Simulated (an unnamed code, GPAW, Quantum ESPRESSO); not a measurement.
# Bands by layer and vacuum level of the (111) face of fcc Al (9-atom slab), part 3 of 8

Aim: the bands that angle-resolved photoemission would see on the (111) face of fcc Al (9-atom slab), and the vacuum level.

From the literature, measured:
- Work function, clean Al(111): 4.24 eV (quoted literature experimental value). Quoted in “Microstructure, Corrosion and Mechanical Properties of TiC Particles/Al-5Mg Composite Fillers for Tungsten Arc Welding of 5083 Aluminum Alloy”, 2019, pmc:6766326.

unnamed code, Quantum ESPRESSO 7.5 and GPAW 26.7.0; DFT, PBE, plane-wave PAW, default files, scalar-relativistic (the session's first sound run).

So far, work function, upper face (eV): step 3 (relaxation) 4.04; step 4 (layer-resolved bands, DOS and potential) 4.08.

## (5) Core holes

System of this step: Al. The cell holds 36 atoms: 36 Al. Its edges and angles: a = 5.727 Å, b = 5.727 Å, c = 34.704 Å, α = 90.0°, β = 90.0°, γ = 60.0°. It derives from Al. How the cell was made: stoichiometric; both faces alike. Regions: L1, 4 atoms (4 Al); L2, 4 atoms (4 Al); L3, 4 atoms (4 Al); mid, 4 atoms (4 Al); rest, 20 atoms (20 Al). Vacuum lies along c.

XPS shifts tell sites apart. Each chosen atom gets a core hole in a self-consistent pass of its own, in a cell repeated 2×2×1 to part the hole from its images.

File input.yaml:

```yaml
crystal:
  lattice:
    - [5.7270133843, 0.0, 0.0]
    - [2.8635066922, 4.9597390787, 0.0]
    - [0.0, 0.0, 34.7043473889]
  atoms:
    - { symbol: Al_h, position: [0.0, 0.0, 0.7677437414] }
    - { symbol: Al, position: [0.0, 0.5, 0.7677437414] }
    - { symbol: Al, position: [0.5, 0.0, 0.7677437414] }
    - { symbol: Al, position: [0.5, 0.5, 0.7677437414] }
    - { symbol: Al_h, position: [0.1666666667, 0.1666666667, 0.7002717582] }
    - { symbol: Al, position: [0.1666666667, 0.6666666667, 0.7002717582] }
    - { symbol: Al, position: [0.6666666667, 0.1666666667, 0.7002717582] }
    - { symbol: Al, position: [0.6666666667, 0.6666666667, 0.7002717582] }
    - { symbol: Al_h, position: [0.3333333333, 0.3333333333, 0.6341428545] }
    - { symbol: Al, position: [0.3333333333, 0.8333333333, 0.6341428545] }
    - { symbol: Al, position: [0.8333333333, 0.3333333333, 0.6341428545] }
    - { symbol: Al, position: [0.8333333333, 0.8333333333, 0.6341428545] }
    - { symbol: Al, position: [0.0, 0.0, 0.567370333] }
    - { symbol: Al, position: [0.0, 0.5, 0.567370333] }
    - { symbol: Al, position: [0.5, 0.0, 0.567370333] }
    - { symbol: Al, position: [0.5, 0.5, 0.567370333] }
    - { symbol: Al_h, position: [0.1666666667, 0.1666666667, 0.5] }
    - { symbol: Al, position: [0.1666666667, 0.6666666667, 0.5] }
    - { symbol: Al, position: [0.6666666667, 0.1666666667, 0.5] }
    - { symbol: Al, position: [0.6666666667, 0.6666666667, 0.5] }
    - { symbol: Al, position: [0.3333333333, 0.3333333333, 0.432629667] }
    - { symbol: Al, position: [0.3333333333, 0.8333333333, 0.432629667] }
    - { symbol: Al, position: [0.8333333333, 0.3333333333, 0.432629667] }
    - { symbol: Al, position: [0.8333333333, 0.8333333333, 0.432629667] }
    - { symbol: Al, position: [0.0, 0.0, 0.3658571455] }
    - { symbol: Al, position: [0.0, 0.5, 0.3658571455] }
    - { symbol: Al, position: [0.5, 0.0, 0.3658571455] }
    - { symbol: Al, position: [0.5, 0.5, 0.3658571455] }
    - { symbol: Al, position: [0.1666666667, 0.1666666667, 0.2997282418] }
    - { symbol: Al, position: [0.1666666667, 0.6666666667, 0.2997282418] }
    - { symbol: Al, position: [0.6666666667, 0.1666666667, 0.2997282418] }
    - { symbol: Al, position: [0.6666666667, 0.6666666667, 0.2997282418] }
    - { symbol: Al, position: [0.3333333333, 0.3333333333, 0.2322562586] }
    - { symbol: Al, position: [0.3333333333, 0.8333333333, 0.2322562586] }
    - { symbol: Al, position: [0.8333333333, 0.3333333333, 0.2322562586] }
    - { symbol: Al, position: [0.8333333333, 0.8333333333, 0.2322562586] }
kpoints:
  mp_grid: { grid: [12, 12, 1] }
scf:
  occupations: { method: fermi_dirac, width: 0.05 }
  n_extra_bands: 9
hamiltonian:
  xc: pbe
  pseudopotentials: { kind: paw }
output:
  forces: true
  write_potential: true
  volumetric_format: []
  core_levels:
    shells: { Al_h: "2p" }
    counted_from: fermi_level
    add_spin: always
```

Command:

```sh
> dft run input.yaml --threads 4 --pin off --max-ram 12288MiB --backend cpu --events-out ev --progress --plain --runs-dir out
```

Numbers of over 12 decimals in the logs are rounded to 6 here.

Output:

```text
[...]
Crystal: 36 atoms, lattice volume = 985.759 Å³
Basis set: ecut = 420 eV, 19411 PW (Γ), exchange–correlation on 80×80×480 points (8 copies of the dense FFT grid, shifted against one another)
Bands: 63, of which v1, the nominal top of the filled ones, is band 54 counted from 1 (53 counted from 0)
Symmetry: 2 space group operations
[...]
k-points: 43 of 144 (time reversal used)
[...]
SCF iter   1: F=—  HF=-19347.228966 eV  |F-HF|=—  |Δ(HF+E_count)|=         —  Δρ=9.30e-4  dr2=9.78e-2  ethr=1.77e-3  ⟨swp⟩=9.2  Hψ=17207  notcnv=0
[...]
SCF iter   6: F=-19347.227151 eV  HF=-19347.227151 eV  |F-HF|=5.52e-9  |Δ(HF+E_count)|=   1.78e-7  Δρ=9.65e-7  dr2=3.04e-8  ethr=9.26e-11  ⟨swp⟩=23.0  Hψ=29397  notcnv=0
SCF 1 converged in 6 iterations: F = -19347.227151 eV  dr2 = 3.04e-8
[...]
WARN: The output density's exchange-correlation potential varies sharply where the density is thin. Do not read a vacuum level from v_tot or v_xc, or from such a field of the output density. On a cell that repeats whose density bears no net charge and no dipole along the vacuum's axis use v_es (v_loc + v_h of the components); under efield.dipole_correction with no amplitude use v_es + v_field, which holds any externa [...]
── core hole 1/4: 2p of Al_h 0 ──
── 2p of Al_h 0: 72.901 eV over the cell without the hole, in 11 iterations ──
── core hole 2/4: 2p of Al_h 4 ──
── 2p of Al_h 4: 72.895 eV over the cell without the hole, in 11 iterations ──
── core hole 3/4: 2p of Al_h 8 ──
── 2p of Al_h 8: 72.897 eV over the cell without the hole, in 11 iterations ──
── core hole 4/4: 2p of Al_h 16 ──
── 2p of Al_h 16: 72.915 eV over the cell without the hole, in 11 iterations ──
SCF converged after 6 iterations
Free energy (F): -19347.227151 eV
[...]
Internal energy: -19347.097980 eV  (E = F + TS)
E sigma→0 (E₀):  -19347.162565 eV
Entropy (-TS):   -0.129171 eV (-3.588 meV/atom)
Fermi energy:    3.196199 eV
[...]
--- Forces (eV/Å), atoms counted from 1 ---
  atom   1  Al_h     0.00000009     0.00000005     0.03227732
  atom   2  Al      -0.00000021    -0.00000000     0.03227714
  atom   3  Al      -0.00000011    -0.00000018     0.03227714
  atom   4  Al       0.00000020     0.00000012     0.03227727
  atom   5  Al_h     0.00000008     0.00000005     0.04880558
  atom   6  Al      -0.00000014    -0.00000003     0.04880550
  atom   7  Al      -0.00000010    -0.00000011     0.04880550
  atom   8  Al       0.00000011     0.00000007     0.04880587
  atom   9  Al_h     0.00000007     0.00000004    -0.04213647
  atom  10  Al      -0.00000029     0.00000007    -0.04213671
  atom  11  Al      -0.00000009    -0.00000029    -0.04213671
  atom  12  Al       0.00000027     0.00000016    -0.04213638
  atom  13  Al       0.00000031     0.00000018    -0.04996948
  atom  14  Al      -0.00000005    -0.00000034    -0.04996967
  atom  15  Al      -0.00000032     0.00000013    -0.04996967
  atom  16  Al       0.00000004     0.00000002    -0.04996939
  atom  17  Al_h    -0.00000009    -0.00000005    -0.00000892
  atom  18  Al      -0.00000012     0.00000016    -0.00000903
  atom  19  Al       0.00000008    -0.00000018    -0.00000903
  atom  20  Al       0.00000013     0.00000008    -0.00000897
  atom  21  Al      -0.00000017    -0.00000010     0.04998255
  atom  22  Al      -0.00000021     0.00000034     0.04998260
  atom  23  Al       0.00000019    -0.00000035     0.04998260
  atom  24  Al       0.00000021     0.00000012     0.04998268
  atom  25  Al       0.00000021     0.00000012     0.04213551
  atom  26  Al       0.00000018    -0.00000034     0.04213535
  atom  27  Al      -0.00000020     0.00000032     0.04213535
  atom  28  Al      -0.00000015    -0.00000009     0.04213534
  atom  29  Al       0.00000003     0.00000002    -0.04881065
  atom  30  Al       0.00000013    -0.00000007    -0.04881071
  atom  31  Al       0.00000001     0.00000015    -0.04881071
  atom  32  Al      -0.00000013    -0.00000008    -0.04881102
  atom  33  Al      -0.00000007    -0.00000004    -0.03227845
  atom  34  Al       0.00000000     0.00000007    -0.03227835
  atom  35  Al       0.00000007    -0.00000003    -0.03227835
  atom  36  Al       0.00000002     0.00000001    -0.03227854
  max |Σ_I F_I| component: 1.39e-5 eV/Å
--- Band table (eV; the first three rows and the last of 43) ---
  k-point 0: bands = [... 50 lower, 1.8281, 1.8281, 1.8281, 2.2464, 2.6715, 2.6715, 2.6715, 2.7555, ... 5 higher]
  k-point 1: bands = [... 50 lower, 1.9752, 2.1636, 2.1636, 2.2851, 2.3152, 2.3152, 2.5987, 3.0690, ... 5 higher]
  k-point 2: bands = [... 50 lower, 2.0904, 2.0904, 2.3975, 2.4007, 2.7111, 2.7111, 2.7489, 3.1719, ... 5 higher]
  k-point 42: bands = [... 50 lower, 3.0782, 3.0782, 3.4525, 3.4525, 3.5505, 3.5505, 3.7158, 3.7158, ... 5 higher]
--- Core levels from the Fermi level (as output.core_levels.counted_from types it; a hole's nearest image at 5.7 Å) ---
  the holes have spin, as output.core_levels.add_spin types it
  atom         alike  shell      binding/eV   shift/eV difference/eV images/eV   SCF
  Al_h 0           1     2p          72.901     +0.000        72.901         –    11
  Al_h 4           1     2p          72.895     -0.006        72.895         –    11
  Al_h 8           1     2p          72.897     -0.004        72.897         –    11
  Al_h 16          1     2p          72.915     +0.014        72.915         –    11
  the dataset of Al_h with a 2p hole: scattering error 0.001 eV (0.004 eV in the local channel); free atom: scalar-relativistic, large and small components
  the two lines of Al_h's 2p: 2p1/2 +0.276 eV and 2p3/2 -0.138 eV off its levels, 1 : 2 in strength
```

Elapsed: 17 min, on 4 threads of Arm Neoverse V1, shared host; peak memory 4.3 GiB.

This step gave:

* free energy: -19347.2272 eV
* energy at zero smearing: -19347.1626 eV
* smearing term TS: 0.1292 eV
* Fermi energy: 3.196 eV
* symmetry operations: 2
* work function, upper face: 4.069 eV
* work function, lower face: 4.069 eV

Levels are total-energy differences with one electron taken from the core. The electron goes to the Fermi level, so the difference is a binding energy from E_F. The hole's nearest image is 5.7 Å away.

```csv
atom,region,shell,level (eV),shift (eV),"potential at nucleus, shift (V)",j lines (eV),doubts
Al1,layer 1,2p,72.90,-0.01,+0.10,73.18 / 72.76,-
Al5,layer 2,2p,72.90,-0.02,-0.04,73.17 / 72.76,-
Al9,layer 3,2p,72.90,-0.02,-0.04,73.17 / 72.76,-
Al17,middle,2p,72.92,+0.00,+0.00,73.19 / 72.78,-
```

Levels of p, d and f shells are means over their two j lines, weighted by degeneracy; the splitting comes from the atom's own solve. Shifts count from the last listed atom of each element. A higher potential at the nucleus binds core electrons more tightly, so that column is a rough initial-state shift.

The Al 2p lines of the listed atoms alone (other atoms of the cell aren't counted), as Gaussians 0.3 eV wide, no depth weighting. The intensity by Al 2p level; read off at these points:

Al 2p level (eV), intensity (%) and a bar:
```
    72.20          0 
    72.40          2 #
    72.60         44 #############
    72.77        100 ##############################
    72.80         96 #############################
    73.00         37 ###########
    73.17         50 ###############
    73.20         49 ###############
    73.40         11 ###
    73.60          0 
    73.80          0
```

(Continued in part 4 of 8.)

[Logs are printed without paths, hosts, clocks, repeated set-up lines and the standing remarks that a program may print on its own settings, such as how far it seeks lower states.]

[Hosts, paths, dates, database ids (printed as entryN), source tags and the programs' standing remarks are cut or masked in the printed files.]

[Maps of the electrostatic potential energy from the unnamed code leave out the sawtooth potential of an applied field or a dipole correction, so their vacuum need not be flat; work functions include it.]
